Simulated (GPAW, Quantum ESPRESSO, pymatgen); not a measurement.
# RbAu: is the PBEsol cell converged?, part 2 of 2

The experiment: a structure determination of RbAu (Zeitschrift fuer Anorganische und Allgemeine Chemie 619 1095 1993; from the Crystallography Open Database) gives coordinates of symmetry Pm-3m and, in the standard setting, a = 4.0980 Å, at 293 K. Of 1 other database entry left by a screen for date, conditions and known doubts (one for each paper, copies merged, outliers from papers on other subjects dropped), 1 agrees within 0.3 % on the edges; its volume differs by +0.7 %. The calculations give a static lattice, without the thermal and zero-point expansion that the measured cell holds, so a cell somewhat smaller than measured can be the better one. Before PBEsol is judged against this, how far do numerical settings move its result?

Plane-wave DFT relaxations.

So far. Step 4 (PBEsol, cutoff 735 eV): PBEsol, cutoff 735 eV: volume error -5.6 %, against -5.6 % for PBEsol; the edges move by 0.00 % at most. Step 5 (PBEsol, k-mesh 6×6×6): PBEsol, k-mesh 6×6×6: volume error -5.5 %, against -5.6 % for PBEsol; the edges move by 0.01 % at most.

### Step 6. PBEsol, k-mesh 10×10×10

Level of this step: DFT, PBEsol, plane waves, GBRV 1.5 ultrasoft potentials, scalar-relativistic, no spin, cell and ions relaxed at zero pressure, no thermal or zero-point expansion (Quantum ESPRESSO).

This run takes the base input with another k-mesh, to see whether the cell has converged in Brillouin-zone sampling.

File pw.in:

```
&control
  calculation = 'vc-relax'
  pseudo_dir = './'
  outdir = './tmp'
  disk_io = 'none'
  tstress = .true.
  tprnfor = .true.
  forc_conv_thr = 3.89e-04
  etot_conv_thr = 1.0e-4
  nstep = 60
/
&system
  ibrav = 0
  nat = 2
  ntyp = 2
  ecutwfc = 40
  ecutrho = 240
  occupations = 'smearing'
  smearing = 'fd'
  degauss = 0.00367
/
&electrons
  conv_thr = 1.0e-08
  mixing_beta = 0.4
  electron_maxstep = 120
/
&ions
/
&cell
  press_conv_thr = 0.15
/
ATOMIC_SPECIES
  Rb 85.468 rb_pbesol_v1.uspp.F.UPF
  Au 196.967 au_pbesol_v1.uspp.F.UPF
CELL_PARAMETERS angstrom
  4.09800000 0.00000000 0.00000000
  0.00000000 4.09800000 0.00000000
  0.00000000 0.00000000 4.09800000
ATOMIC_POSITIONS crystal
  Rb 0.50000000 0.50000000 0.50000000
  Au 0.00000000 0.00000000 0.00000000
K_POINTS automatic
  10 10 10 0 0 0
```

Command:

```bash
> OMP_NUM_THREADS=1 mpirun -n 4 pw.x -nk 4 -in pw.in > pw.x.log
```

What it wrote:

```text
[banner, memory and clock lines left out]
Program PWSCF v.7.5 starts

          URL

     Message from routine setup:
     using ibrav=0 with symmetry is DISCOURAGED, use correct ibrav instead

     G-vector sticks info

     bravais-lattice index     =            0
     lattice parameter (alat)  =       7.7441  a.u.
     unit-cell volume          =     464.4217 (a.u.)^3
     number of atoms/cell      =            2
[...]
Computing stress (Cartesian axis) and pressure

     negative rho (up, down):  7.070E-02 0.000E+00
          total   stress  (Ry/bohr**3)                   (kbar)     P=        0.19
[...]
0.00000000   0.00000126   0.00000000            0.00        0.19        0.00
   0.00000000   0.00000000   0.00000126            0.00        0.00        0.19

     Message from routine punch:
     Nothing written, as per user request (disk_io='none')

     [... timings left out ...]
[key lines of the parts left out:]
!    total energy              =    -167.88495745 Ry
the Fermi energy is     6.5817 ev
convergence has been achieved in  18 iterations
```

It took 38 s on 4 MPI ranks of Intel Xeon 6975P-C (Granite Rapids), shared host; peak memory 0.55 GiB.

Conventional cell: a = 4.0206 Å (-1.89 %); volume 32.497 Å³ an atom.

PBEsol, k-mesh 10×10×10: volume error -5.6 %, against -5.6 % for PBEsol; the edges move by 0.00 % at most.

### Step 7. PBEsol (QE, PseudoDojo)

Quantum ESPRESSO runs PBEsol again with another set of potentials, PseudoDojo 0.4.1 norm-conserving, and a cutoff of 1143 eV that wasn't tested.

pw.in, as its differences from that of step 6:

```diff
@@ -15,4 +15,4 @@
   ntyp = 2
-  ecutwfc = 40
-  ecutrho = 240
+  ecutwfc = 84
+  ecutrho = 336
   occupations = 'smearing'
@@ -32,4 +32,4 @@
 ATOMIC_SPECIES
-  Rb 85.468 rb_pbesol_v1.uspp.F.UPF
-  Au 196.967 au_pbesol_v1.uspp.F.UPF
+  Rb 85.468 Rb.upf
+  Au 196.967 Au.upf
 CELL_PARAMETERS angstrom
@@ -42,2 +42,2 @@
 K_POINTS automatic
-  10 10 10 0 0 0
+  8 8 8 0 0 0
```

What it wrote:

```text
[banner, memory and clock lines left out]
Program PWSCF v.7.5 starts

          URL

     Message from routine setup:
     using ibrav=0 with symmetry is DISCOURAGED, use correct ibrav instead

     G-vector sticks info

     bravais-lattice index     =            0
     lattice parameter (alat)  =       7.7441  a.u.
     unit-cell volume          =     464.4217 (a.u.)^3
     number of atoms/cell      =            2
[...]
Total force =     0.000000     Total SCF correction =     0.000000

     Computing stress (Cartesian axis) and pressure

          total   stress  (Ry/bohr**3)                   (kbar)     P=        0.02
[...]
0.00000000   0.00000011   0.00000000            0.00        0.02        0.00
   0.00000000   0.00000000   0.00000011            0.00        0.00        0.02

     Message from routine punch:
     Nothing written, as per user request (disk_io='none')

     [... timings left out ...]
[key lines of the parts left out:]
!    total energy              =    -348.94723852 Ry
the Fermi energy is     7.8790 ev
convergence has been achieved in  11 iterations
```

Elapsed: 55 s, on 4 MPI ranks; peak memory 0.39 GiB.

Conventional cell: a = 4.0217 Å (-1.86 %); volume 32.524 Å³ an atom.

PBEsol (QE, PseudoDojo): volume error -5.5 %, against -5.6 % for PBEsol; the edges move by 0.03 % at most.

### Step 8. PBEsol, at most 3 SCF cycles

The next run changes the settings shown in the input.

pw.in, as its differences from that of step 7:

```diff
@@ -9,3 +9,3 @@
   etot_conv_thr = 1.0e-4
-  nstep = 60
+  nstep = 30
 /
@@ -15,4 +15,4 @@
   ntyp = 2
-  ecutwfc = 84
-  ecutrho = 336
+  ecutwfc = 40
+  ecutrho = 240
   occupations = 'smearing'
@@ -24,3 +24,3 @@
   mixing_beta = 0.4
-  electron_maxstep = 120
+  electron_maxstep = 3
 /
@@ -32,4 +32,4 @@
 ATOMIC_SPECIES
-  Rb 85.468 Rb.upf
-  Au 196.967 Au.upf
+  Rb 85.468 rb_pbesol_v1.uspp.F.UPF
+  Au 196.967 au_pbesol_v1.uspp.F.UPF
 CELL_PARAMETERS angstrom
```

What it wrote:

```text
[banner, memory and clock lines left out]
Program PWSCF v.7.5 starts

          URL

     Message from routine setup:
     using ibrav=0 with symmetry is DISCOURAGED, use correct ibrav instead

     G-vector sticks info

     bravais-lattice index     =            0
     lattice parameter (alat)  =       7.7441  a.u.
     unit-cell volume          =     464.4217 (a.u.)^3
     number of atoms/cell      =            2
     number of atomic types    =            2
     number of electrons       =        20.00
     number of Kohn-Sham states=           14
     kinetic-energy cutoff     =      40.0000  Ry
     charge density cutoff     =     240.0000  Ry
     scf convergence threshold =      1.0E-08
     mixing beta               =       0.4000
     number of iterations used =            8  plain     mixing
     energy convergence thresh.=      1.0E-04
     force convergence thresh. =      3.9E-04
     press convergence thresh. =      1.5E-01
     Exchange-correlation= SLA  PW   PSX  PSC
                           (   1   4  10   8   0   0   0)
     nstep                     =           30

     celldm(1)=   7.744098  celldm(2)=   0.000000  celldm(3)=   0.000000
     celldm(4)=   0.000000  celldm(5)=   0.000000  celldm(6)=   0.000000

     crystal axes: (cart. coord. in units of alat)
               a(1) = (   1.000000   0.000000   0.000000 )
               a(2) = (   0.000000   1.000000   0.000000 )
               a(3) = (   0.000000   0.000000   1.000000 )

     reciprocal axes: (cart. coord. in units 2 pi/alat)
               b(1) = (  1.000000  0.000000  0.000000 )
               b(2) = (  0.000000  1.000000  0.000000 )
               b(3) = (  0.000000  0.000000  1.000000 )

     PseudoPot. # 1 for Rb read from file:
     ./rb_pbesol_v1.uspp.F.UPF
     Pseudo is Ultrasoft + core correction, Zval =  9.0
     Generated by new atomic code, or converted to UPF format
     Using radial grid of  881 points,  6 beta functions with:
                l(1) =   0
                l(2) =   0
                l(3) =   1
[...]
Q(r) pseudized with  8 coefficients,  rinner =    1.900   1.900   1.900
                                                       1.900   1.900

     PseudoPot. # 2 for Au read from file:
     ./au_pbesol_v1.uspp.F.UPF
     Pseudo is Ultrasoft + core correction, Zval = 11.0
     Generated by new atomic code, or converted to UPF format
     Using radial grid of  985 points,  7 beta functions with:
[...]
l(6) =   2
                l(7) =   3
     Q(r) pseudized with  6 coefficients,  rinner =    1.900   1.900   1.900
                                                       1.900   1.900   1.900
                                                       1.900

     atomic species   valence    mass     pseudopotential
     Rb                9.00    85.46800     Rb( 1.00)
     Au               11.00   196.96700     Au( 1.00)

     48 Sym. Ops., with inversion, found

   Cartesian axes

     site n.     atom                  positions (alat units)
         1        Rb     tau(   1) = (   0.5000000   0.5000000   0.5000000  )
         2        Au     tau(   2) = (   0.0000000   0.0000000   0.0000000  )

     number of k points=    35  Fermi-Dirac smearing, width (Ry)=  0.0037
     [... k-point list left out ...]

     Dense  grid:    29039 G-vectors     FFT dimensions: (  40,  40,  40)

     Smooth grid:    15895 G-vectors     FFT dimensions: (  32,  32,  32)

     Check: negative core charge=   -0.000007

     Initial potential from superposition of free atoms

     starting charge      19.4941, renormalised to      20.0000

     negative rho (up, down):  7.189E-02 0.000E+00
     Starting wfcs are   19 randomized atomic wfcs

     per-process dynamical memory:    36.8 Mb

     Self-consistent Calculation

     iteration #  1     ecut=    40.00 Ry     beta= 0.40
     Davidson diagonalization with overlap
     ethr =  1.00E-02,  avg # of iterations =  2.3

     negative rho (up, down):  7.052E-02 0.000E+00

     total energy              =    -167.82924033 Ry
     estimated scf accuracy    <       0.23308996 Ry

     iteration #  2     ecut=    40.00 Ry     beta= 0.40
     Davidson diagonalization with overlap
     ethr =  1.17E-03,  avg # of iterations =  2.0

     negative rho (up, down):  7.015E-02 0.000E+00

     total energy              =    -167.88281360 Ry
     estimated scf accuracy    <       0.01629071 Ry

     iteration #  3     ecut=    40.00 Ry     beta= 0.40
     Davidson diagonalization with overlap
     ethr =  8.15E-05,  avg # of iterations =  2.3

     negative rho (up, down):  7.027E-02 0.000E+00

     total energy              =    -167.88377557 Ry
     estimated scf accuracy    <       0.00202809 Ry

     End of self-consistent calculation

     convergence NOT achieved after   3 iterations: stopping
     Message from routine punch:
     Nothing written, as per user request (disk_io='none')

     [... timings left out ...]
```

It took 3 s on 4 MPI ranks; peak memory 0.29 GiB.

The run stopped without converging, so none of its numbers is a property of the system.

The fault put into the input: too few SCF iterations (max_iter = 3).

No self-consistent density was reached, so no force or stress could be trusted. The cure is the default iteration limit.

### Step 9. All runs together

```
                    run  Δa (%)  ΔV (%)  wall time
                 PBEsol   -1.89    -5.6       29 s
   PBEsol, k-mesh 4×4×4   -1.65    -4.9       22 s
  PBEsol, cutoff 735 eV   -1.89    -5.6       51 s
   PBEsol, k-mesh 6×6×6   -1.88    -5.5       26 s
PBEsol, k-mesh 10×10×10   -1.89    -5.6       38 s
PBEsol (QE, PseudoDojo)   -1.86    -5.5       55 s
```

Quantum ESPRESSO times are on 4 MPI ranks of Intel Xeon 6975P-C (Granite Rapids), shared host.

### Step 10. What came out

| Property | Result |
| --- | --- |
| measured volume | 34.410 Å³ an atom |
| PBEsol, base settings | 32.499 Å³ an atom (-5.6 %) |
| range over the runs of the table | -5.6 to -4.9 % |

Among the runs of the table, settings and potentials move the PBEsol volume by 0.7 points at most (PBEsol, k-mesh 4×4×4) and single edges by 0.23 %, against a volume error of -5.6 % in the base run. A denser mesh and a higher cutoff move no edge by more than 0.01 %. With other potentials the volume differs by +0.1 points (PBEsol (QE, PseudoDojo)); their own cutoffs and meshes weren't tested, so this compares set-ups and not programs. Thermal and zero-point motion add to the measured volume, from a few tenths of a percent in stiff or open networks to a few percent in soft salts, soft metals and crystals of the lightest elements. A static lattice lacks it, so the fair target lies below the measured volume, by an amount that wasn't calculated. The other entries differ from the reference by up to 0.7 % in volume. No run shown here has spin-orbit coupling, which can matter for elements this heavy. The series held 9 more runs that this account leaves out, of which 1 used unsound settings on purpose. Their results may lie outside the ranges given here.

[Logs are printed without paths, hosts, clocks, repeated set-up lines and the standing remarks that a program may print on its own settings, such as how far it seeks lower states.]

[Hosts, paths, dates, database ids (printed as entryN), source tags and the programs' standing remarks are cut or masked in the printed files.]

[Quantum ESPRESSO's closing line is left out.]
